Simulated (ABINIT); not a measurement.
# WO3 (Pm-3m): a self-consistent loop beyond G0W0, cycle by cycle, part 2 of 3

Wanted: G0W0 and self-consistent gaps of WO3 (Pm-3m), with the cost of the cycles.

ABINIT 10.8.3; LDA and many-body steps on it, plane waves. Known limits of the many-body steps: not at the basis limit; no spin-orbit coupling; coarse k mesh.

So far. Step 5 (evGW0, cycle 1): Against G0W0 in ABINIT (4×4×4 mesh, 52 bands, screening to 106.1 eV, Godby-Needs plasmon pole), the gap moves by +0.223 eV. This first cycle still uses the starting levels; it takes the full correction, at all points of the mesh, and its linearised value is 1.622 eV. Step 6 (evGW0, cycle 2): Against the cycle before, the gap moves by −0.090 eV.

## 7. evGW0, cycle 3

Level of this step: evGW0 on LDA, plane waves, norm-conserving pseudopotentials (ABINIT).

run.abi reads:

```
acell 3*1.0 Angstrom
rprim 
  3.806204750000 0.000000000000 0.000000000000
  0.000000000000 3.806204750000 0.000000000000
  0.000000000000 0.000000000000 3.806204750000
ntypat 2
znucl 74 8
natom 4
typat 1 2 2 2
xred 
  0.000000000000 0.000000000000 0.000000000000
  0.000000000000 0.000000000000 0.500000000000
  0.000000000000 0.500000000000 0.000000000000
  0.500000000000 0.000000000000 0.000000000000
pp_dirpath "pseudos"
pseudos "W.upf, O.upf"
ecut 36
ngkpt 4 4 4
nshiftk 1
shiftk 0 0 0
kptopt 1
chksymbreak 0
istwfk *1
occopt 1
irdwfk 1
optdriver 4
nband 52
gwcalctyp 10
ecutsigx 36
symsigma 1
nkptgw 10
kptgw 
  0.0000000000 0.0000000000 0.0000000000
  0.2500000000 0.0000000000 0.0000000000
  0.5000000000 0.0000000000 0.0000000000
  0.2500000000 0.2500000000 0.0000000000
  0.5000000000 0.2500000000 0.0000000000
  0.5000000000 0.5000000000 0.0000000000
  0.2500000000 0.2500000000 0.2500000000
  0.5000000000 0.2500000000 0.2500000000
  0.5000000000 0.5000000000 0.2500000000
  0.5000000000 0.5000000000 0.5000000000
bdgw 
  8 25
  8 25
  8 25
  8 25
  8 25
  8 25
  8 25
  8 25
  8 25
  8 25
ecuteps 3.9
irdscr 1
ppmodel 1
irdqps 1
indata_prefix "in"
outdata_prefix "out"
tmpdata_prefix "tmp"
```

Command:

```
$ OMP_NUM_THREADS=1 mpirun -n 8 abinit run.abi > log
```

The log of the run:

```text
.Version 10.8.3 of ABINIT. v10.8.2 released Aug 2026.

 Symmetries : space group Pm -3 m (#221); Bravais cP (primitive cubic)
[... echo of the input left out ...]
== DATASET  1 ==================================================================
-   mpi_nproc: 8, omp_nthreads: 1 (-1 if OMP is not activated)

--- !DatasetInfo
iteration_state: {dtset: 1, }
dimensions: {natom: 4, nkpt: 10, mband: 52, nsppol: 1, nspinor: 1, nspden: 1, mpw: 3887, }
cutoff_energies: {ecut:  36.0, pawecutdg:  -1.0, }
[...]
.  kptgw no:  3; Maximum DeltaE = (   0.009  -0.000) for band index:  1
[...]
.  kptgw no:  9; Maximum DeltaE = (   0.008  -0.009) for band index:  1
.  kptgw no: 10; Maximum DeltaE = (   0.011  -0.006) for band index: 17

== END DATASET(S) ==============================================================
================================================================================

 -outvars: echo values of variables after computation  --------
           etotal      0.0000000000E+00
            nband          52
             nkpt          10
          spgroup         221
 [... the other variables as echoed above ...]

 Calculation completed.
```

It took 76 s on 8 MPI ranks of Arm Neoverse N1, shared host; peak memory 2.7 GiB.

Numbers from this step:

```yaml
quasiparticle_gap_on_the_mesh: 1.755 eV
gap_of_the_density_functional_on_the_mesh: 0.5374 eV
k_of_the_valence_top: 0.5, 0.5, 0.5
k_of_the_conduction_bottom: 0, 0, 0
least_direct_quasiparticle_gap_on_the_computed_points: 2.919 eV
```

Against the cycle before, the gap moves by +0.000 eV.

## 8. Screening, 4×4×4 mesh, 52 bands, screening to 106.1 eV

This step: RPA screening on LDA, plane waves, norm-conserving pseudopotentials.

run.abi reads:

```
acell 3*1.0 Angstrom
rprim 
  3.806204750000 0.000000000000 0.000000000000
  0.000000000000 3.806204750000 0.000000000000
  0.000000000000 0.000000000000 3.806204750000
ntypat 2
znucl 74 8
natom 4
typat 1 2 2 2
xred 
  0.000000000000 0.000000000000 0.000000000000
  0.000000000000 0.000000000000 0.500000000000
  0.000000000000 0.500000000000 0.000000000000
  0.500000000000 0.000000000000 0.000000000000
pp_dirpath "pseudos"
pseudos "W.upf, O.upf"
ecut 36
ngkpt 4 4 4
nshiftk 1
shiftk 0 0 0
kptopt 1
chksymbreak 0
istwfk *1
occopt 1
irdwfk 1
optdriver 3
nband 52
ecuteps 3.9
inclvkb 2
awtr 1
symchi 1
gwcalctyp 10
mbpt_sciss 1.413 eV
nqptdm 1
qptdm 
  0 0 0
indata_prefix "in"
outdata_prefix "out"
tmpdata_prefix "tmp"
```

The log of the run:

```text
.Version 10.8.3 of ABINIT. v10.8.2 released Aug 2026.

 Symmetries : space group Pm -3 m (#221); Bravais cP (primitive cubic)
[... echo of the input left out ...]
== DATASET  1 ==================================================================
-   mpi_nproc: 8, omp_nthreads: 1 (-1 if OMP is not activated)

--- !DatasetInfo
iteration_state: {dtset: 1, }
dimensions: {natom: 4, nkpt: 10, mband: 52, nsppol: 1, nspinor: 1, nspden: 1, mpw: 3887, }
cutoff_energies: {ecut:  36.0, pawecutdg:  -1.0, }
electrons: {nelect:   3.20000000E+01, charge:   0.00000000E+00, occopt:   1.00000000E+00, tsmear:   1.00000000E-02, }

 SCREENING: Calculation of the susceptibility and dielectric matrices

 Based on a program developped by R.W. Godby, V. Olevano, G. Onida, and L. Reining.
 Incorporated in ABINIT by V. Olevano, G.-M. Rignanese, and M. Torrent.
.Using double precision arithmetic ; gwpc =  8

[... cell and pseudopotentials left out ...]
--------------------------------------------------------------------------------

 ==== K-mesh for the wavefunctions ====
 Number of points in the irreducible wedge :    10
[... list of points left out ...]
 Together with 48 symmetry operations and time-reversal symmetry
 yields    64 points in the full Brillouin Zone.

 ==== Q-mesh for the screening function ====
 Number of points in the irreducible wedge :    10
[... list of points left out ...]
 Together with 48 symmetry operations and time-reversal symmetry
 yields    64 points in the full Brillouin Zone.

 setmesh: FFT mesh size selected  =    25x   25x   25
          total number of points  =        15625

 vcoul_init : cutoff-mode = AUXILIARY_FUNCTION
 q-points for optical limit:   1
     1)      0.000010    0.000020    0.000030

 Dielectric matrix will be calculated only for some
 selected q points provided by the user through the input variables
 nqptdm and qptdm

- screening: taking advantage of time-reversal symmetry
- Maximum band index for partially occupied states nbvw = 16
- Remaining bands to be divided among processors   nbcw = 36
- Number of bands treated by each node ~4

 rdqps: reading QP wavefunctions of the previous step
        looking for file in_QPS
 file not found, 1st iteration initialized with KS eigenelements

 screening : performing a first self-consistency
 update of the energies in W by a scissor operator
 applying a scissor operator of [eV] :   1.413

 Number of electrons calculated from density =   32.0000; Expected =   32.0000
 average of density, n =  0.085996
 r_s =    1.4054
 omega_plasma =   28.2875 [eV]

 calculating chi0 at frequencies [eV] :
  1    0.000000E+00    0.000000E+00
  2    0.000000E+00    2.828747E+01

--------------------------------------------------------------------------------
  q-point number  1        q = ( 0.000000, 0.000000, 0.000000) [r.l.u.]
--------------------------------------------------------------------------------
[... chi0 elements left out ...]
 For q-point:  0.000010 0.000020 0.000030
  dielectric constant =  10.7592
  dielectric constant without local fields =  11.0686

  Average fulfillment of the sum rule on Im[epsilon] for q-point    1 :     45.82  [%]
[... wings left out ...]
== END DATASET(S) ==============================================================
================================================================================

 -outvars: echo values of variables after computation  --------
           etotal      0.0000000000E+00
            nband          52
             nkpt          10
          spgroup         221
 [... the other variables as echoed above ...]

 Calculation completed.
```

It took 7.3 s on 8 MPI ranks; peak memory 1.2 GiB; 58 s of CPU time.

Numbers from this step:

| Item | Value |
| --- | --- |
| ε∞ with local fields, on this mesh, along the program's q direction | 10.76 |
| the same without local fields | 11.07 |
| plasma frequency | 28.29 eV |
| plane waves in the screening matrix | 147 |

This screening uses the functional's bands under a rigid shift, the mean opening of the cycle before.

## 9. Screening, 4×4×4 mesh, 52 bands, screening to 106.1 eV

This step: RPA screening on LDA from quasiparticle energies, plane waves, norm-conserving pseudopotentials.

Edit run.abi of step 8 so:

```diff
@@ -31,7 +31,15 @@
 symchi 1
+irdqps 1
 gwcalctyp 10
-mbpt_sciss 1.413 eV
-nqptdm 1
+nqptdm 9
 qptdm 
-  0 0 0
+  0.2500000000 0.0000000000 0.0000000000
+  0.5000000000 0.0000000000 0.0000000000
+  0.2500000000 0.2500000000 0.0000000000
+  0.5000000000 0.2500000000 0.0000000000
+  0.5000000000 0.5000000000 0.0000000000
+  0.2500000000 0.2500000000 0.2500000000
+  0.5000000000 0.2500000000 0.2500000000
+  0.5000000000 0.5000000000 0.2500000000
+  0.5000000000 0.5000000000 0.5000000000
 indata_prefix "in"
```

mrgscr.stdin reads:

```
2
merged
q0_SCR
out_SCR
1
```

Command:

```
$ OMP_NUM_THREADS=1 mpirun -n 8 abinit run.abi > log; mrgscr < mrgscr.stdin
```

The log of the run:

```text
.Version 10.8.3 of ABINIT. v10.8.2 released Aug 2026.

 Symmetries : space group Pm -3 m (#221); Bravais cP (primitive cubic)
[... echo of the input left out ...]
== DATASET  1 ==================================================================
-   mpi_nproc: 8, omp_nthreads: 1 (-1 if OMP is not activated)

--- !DatasetInfo
iteration_state: {dtset: 1, }
dimensions: {natom: 4, nkpt: 10, mband: 52, nsppol: 1, nspinor: 1, nspden: 1, mpw: 3887, }
cutoff_energies: {ecut:  36.0, pawecutdg:  -1.0, }
[...]
q-point number  1        q = ( 0.250000, 0.000000, 0.000000) [r.l.u.]
--------------------------------------------------------------------------------
[... chi0 elements left out ...]
  Average fulfillment of the sum rule on Im[epsilon] for q-point    2 :     70.33  [%]

--------------------------------------------------------------------------------
  q-point number  2        q = ( 0.500000, 0.000000, 0.000000) [r.l.u.]
--------------------------------------------------------------------------------
[... chi0 elements left out ...]
  Average fulfillment of the sum rule on Im[epsilon] for q-point    3 :     59.98  [%]

 [... 7 further q-points ...]
```

It took 15 s on 8 MPI ranks; peak memory 1.1 GiB.

This step gave:

| Item | Value |
| --- | --- |
| plasma frequency | 28.29 eV |
| plane waves in the screening matrix | 147 |

This screening reads the quasiparticle levels of the cycle before.

## 10. evGW, cycle 1

This step: evGW on LDA, plane waves, norm-conserving pseudopotentials.

Edit run.abi of step 9 so:

```diff
@@ -25,12 +25,10 @@
 irdwfk 1
-optdriver 3
+optdriver 4
 nband 52
-ecuteps 3.9
-inclvkb 2
-awtr 1
-symchi 1
-irdqps 1
 gwcalctyp 10
-nqptdm 9
-qptdm 
+ecutsigx 36
+symsigma 1
+nkptgw 10
+kptgw 
+  0.0000000000 0.0000000000 0.0000000000
   0.2500000000 0.0000000000 0.0000000000
@@ -44,2 +42,17 @@
   0.5000000000 0.5000000000 0.5000000000
+bdgw 
+  8 25
+  8 25
+  8 25
+  8 25
+  8 25
+  8 25
+  8 25
+  8 25
+  8 25
+  8 25
+ecuteps 3.9
+irdscr 1
+ppmodel 1
+irdqps 1
 indata_prefix "in"
```

Command:

```
$ OMP_NUM_THREADS=1 mpirun -n 8 abinit run.abi > log
```

The log of the run:

```text
.Version 10.8.3 of ABINIT. v10.8.2 released Aug 2026.

 Symmetries : space group Pm -3 m (#221); Bravais cP (primitive cubic)
[... echo of the input left out ...]
== DATASET  1 ==================================================================
-   mpi_nproc: 8, omp_nthreads: 1 (-1 if OMP is not activated)

--- !DatasetInfo
iteration_state: {dtset: 1, }
dimensions: {natom: 4, nkpt: 10, mband: 52, nsppol: 1, nspinor: 1, nspden: 1, mpw: 3887, }
cutoff_energies: {ecut:  36.0, pawecutdg:  -1.0, }
[...]
.  kptgw no:  3; Maximum DeltaE = (   0.097   0.000) for band index:  1
[...]
.  kptgw no:  9; Maximum DeltaE = (   0.154  -0.001) for band index: 17
.  kptgw no: 10; Maximum DeltaE = (   0.173  -0.000) for band index: 17

== END DATASET(S) ==============================================================
================================================================================

 -outvars: echo values of variables after computation  --------
           etotal      0.0000000000E+00
            nband          52
             nkpt          10
          spgroup         221
 [... the other variables as echoed above ...]

 Calculation completed.
```

Run time: 76 s. Hardware: 8 MPI ranks; peak memory 2.7 GiB.

This step gave:

```
quasiparticle gap on the mesh                         : 2.106 eV
gap of the density functional on the mesh             : 0.5374 eV
k of the valence top                                  : 0.5, 0.5, 0.5
k of the conduction bottom                            : 0, 0, 0
least direct quasiparticle gap on the computed points : 3.265 eV
```

Against G0W0 in ABINIT (4×4×4 mesh, 52 bands, screening to 106.1 eV, Godby-Needs plasmon pole), the gap moves by +0.484 eV.

## 11. Screening, 4×4×4 mesh, 52 bands, screening to 106.1 eV

This step: RPA screening on LDA, plane waves, norm-conserving pseudopotentials.

run.abi reads:

```
acell 3*1.0 Angstrom
rprim 
  3.806204750000 0.000000000000 0.000000000000
  0.000000000000 3.806204750000 0.000000000000
  0.000000000000 0.000000000000 3.806204750000
ntypat 2
znucl 74 8
natom 4
typat 1 2 2 2
xred 
  0.000000000000 0.000000000000 0.000000000000
  0.000000000000 0.000000000000 0.500000000000
  0.000000000000 0.500000000000 0.000000000000
  0.500000000000 0.000000000000 0.000000000000
pp_dirpath "pseudos"
pseudos "W.upf, O.upf"
ecut 36
ngkpt 4 4 4
nshiftk 1
shiftk 0 0 0
kptopt 1
chksymbreak 0
istwfk *1
occopt 1
irdwfk 1
optdriver 3
nband 52
ecuteps 3.9
inclvkb 2
awtr 1
symchi 1
gwcalctyp 10
mbpt_sciss 1.800 eV
nqptdm 1
qptdm 
  0 0 0
indata_prefix "in"
outdata_prefix "out"
tmpdata_prefix "tmp"
```

The log of the run:

```text
.Version 10.8.3 of ABINIT. v10.8.2 released Aug 2026.

 Symmetries : space group Pm -3 m (#221); Bravais cP (primitive cubic)
[... echo of the input left out ...]
== DATASET  1 ==================================================================
-   mpi_nproc: 8, omp_nthreads: 1 (-1 if OMP is not activated)

--- !DatasetInfo
iteration_state: {dtset: 1, }
dimensions: {natom: 4, nkpt: 10, mband: 52, nsppol: 1, nspinor: 1, nspden: 1, mpw: 3887, }
cutoff_energies: {ecut:  36.0, pawecutdg:  -1.0, }
[...]
[... chi0 elements left out ...]
 For q-point:  0.000010 0.000020 0.000030
  dielectric constant =   9.9237
  dielectric constant without local fields =  10.1918

  Average fulfillment of the sum rule on Im[epsilon] for q-point    1 :     46.42  [%]
[... wings left out ...]
== END DATASET(S) ==============================================================
================================================================================

 -outvars: echo values of variables after computation  --------
           etotal      0.0000000000E+00
            nband          52
             nkpt          10
          spgroup         221
 [... the other variables as echoed above ...]

 Calculation completed.
```

The job ended after 7.3 s (8 MPI ranks; peak memory 1.2 GiB).

Numbers from this step:

```yaml
eps_infinity_with_local_fields_on_this_mesh_along_the_program_s_q_direction: 9.924
the_same_without_local_fields: 10.19
plasma_frequency: 28.29 eV
plane_waves_in_the_screening_matrix: 147
```

This screening uses the functional's bands under a rigid shift, the mean opening of the cycle before.

## 12. Screening, 4×4×4 mesh, 52 bands, screening to 106.1 eV

This step: RPA screening on LDA from quasiparticle energies, plane waves, norm-conserving pseudopotentials.

Edit run.abi of step 11 so:

```diff
@@ -31,7 +31,15 @@
 symchi 1
+irdqps 1
 gwcalctyp 10
-mbpt_sciss 1.800 eV
-nqptdm 1
+nqptdm 9
 qptdm 
-  0 0 0
+  0.2500000000 0.0000000000 0.0000000000
+  0.5000000000 0.0000000000 0.0000000000
+  0.2500000000 0.2500000000 0.0000000000
+  0.5000000000 0.2500000000 0.0000000000
+  0.5000000000 0.5000000000 0.0000000000
+  0.2500000000 0.2500000000 0.2500000000
+  0.5000000000 0.2500000000 0.2500000000
+  0.5000000000 0.5000000000 0.2500000000
+  0.5000000000 0.5000000000 0.5000000000
 indata_prefix "in"
```

mrgscr.stdin is that of step 9.

Command:

```
$ OMP_NUM_THREADS=1 mpirun -n 8 abinit run.abi > log; mrgscr < mrgscr.stdin
```

The log of the run:

```text
.Version 10.8.3 of ABINIT. v10.8.2 released Aug 2026.

 Symmetries : space group Pm -3 m (#221); Bravais cP (primitive cubic)
[... echo of the input left out ...]
== DATASET  1 ==================================================================
-   mpi_nproc: 8, omp_nthreads: 1 (-1 if OMP is not activated)

--- !DatasetInfo
iteration_state: {dtset: 1, }
dimensions: {natom: 4, nkpt: 10, mband: 52, nsppol: 1, nspinor: 1, nspden: 1, mpw: 3887, }
cutoff_energies: {ecut:  36.0, pawecutdg:  -1.0, }
[...]
q-point number  1        q = ( 0.250000, 0.000000, 0.000000) [r.l.u.]
--------------------------------------------------------------------------------
[... chi0 elements left out ...]
  Average fulfillment of the sum rule on Im[epsilon] for q-point    2 :     71.67  [%]

--------------------------------------------------------------------------------
  q-point number  2        q = ( 0.500000, 0.000000, 0.000000) [r.l.u.]
--------------------------------------------------------------------------------
[... chi0 elements left out ...]
  Average fulfillment of the sum rule on Im[epsilon] for q-point    3 :     60.83  [%]

 [... 7 further q-points ...]
```

Wall time 14 s (8 MPI ranks); peak memory 1.1 GiB; 1.9 min of CPU time.

Numbers from this step:

```
plasma frequency                    : 28.29 eV
plane waves in the screening matrix : 147
```

This screening reads the quasiparticle levels of the cycle before.

## 13. evGW, cycle 2

This step: evGW on LDA, plane waves, norm-conserving pseudopotentials.

Edit run.abi of step 12 so:

```diff
@@ -25,12 +25,10 @@
 irdwfk 1
-optdriver 3
+optdriver 4
 nband 52
-ecuteps 3.9
-inclvkb 2
-awtr 1
-symchi 1
-irdqps 1
 gwcalctyp 10
-nqptdm 9
-qptdm 
+ecutsigx 36
+symsigma 1
+nkptgw 10
+kptgw 
+  0.0000000000 0.0000000000 0.0000000000
   0.2500000000 0.0000000000 0.0000000000
@@ -44,2 +42,17 @@
   0.5000000000 0.5000000000 0.5000000000
+bdgw 
+  8 25
+  8 25
+  8 25
+  8 25
+  8 25
+  8 25
+  8 25
+  8 25
+  8 25
+  8 25
+ecuteps 3.9
+irdscr 1
+ppmodel 1
+irdqps 1
 indata_prefix "in"
```

Command:

```
$ OMP_NUM_THREADS=1 mpirun -n 8 abinit run.abi > log
```

The log of the run:

```text
.Version 10.8.3 of ABINIT. v10.8.2 released Aug 2026.

 Symmetries : space group Pm -3 m (#221); Bravais cP (primitive cubic)
[... echo of the input left out ...]
== DATASET  1 ==================================================================
-   mpi_nproc: 8, omp_nthreads: 1 (-1 if OMP is not activated)

--- !DatasetInfo
iteration_state: {dtset: 1, }
dimensions: {natom: 4, nkpt: 10, mband: 52, nsppol: 1, nspinor: 1, nspden: 1, mpw: 3887, }
cutoff_energies: {ecut:  36.0, pawecutdg:  -1.0, }
[...]
.  kptgw no:  3; Maximum DeltaE = (   0.015  -0.000) for band index: 17
[...]
.  kptgw no:  9; Maximum DeltaE = (   0.017   0.001) for band index: 18
.  kptgw no: 10; Maximum DeltaE = (   0.028   0.002) for band index: 17

== END DATASET(S) ==============================================================
================================================================================

 -outvars: echo values of variables after computation  --------
           etotal      0.0000000000E+00
            nband          52
             nkpt          10
          spgroup         221
 [... the other variables as echoed above ...]

 Calculation completed.
```

The job ended after 79 s (8 MPI ranks; peak memory 2.7 GiB; 10 min of CPU time).

Numbers from this step:

```
quasiparticle gap on the mesh                         : 2.165 eV
gap of the density functional on the mesh             : 0.5374 eV
k of the valence top                                  : 0.5, 0.5, 0.5
k of the conduction bottom                            : 0, 0, 0
least direct quasiparticle gap on the computed points : 3.325 eV
```

Against the cycle before, the gap moves by +0.059 eV.

[end of part 2 of 3]

[Paths, hosts, dates, memory and timing lines, banners, echoed tables and standing remarks are left out of the program output.]

[Logs are printed without paths, hosts, clocks, repeated set-up lines and the standing remarks that a program may print on its own settings, such as how far it seeks lower states.]

[Runs of the session that timed out or met a known fault of the program may be left out.]

[Hosts, paths, dates, database ids (printed as entryN), source tags and the programs' standing remarks are cut or masked in the printed files.]

[G0W0 gaps are taken among the corrected bands and points alone; a level outside them can change the order at an edge.]

[Where the unnamed code stands beside ABINIT at settings called matched, ABINIT's density can come from a denser mesh and the files from another edition; pairs whose starting gaps differed by over 0.03 eV were left out, so agreement reads better than it is.]
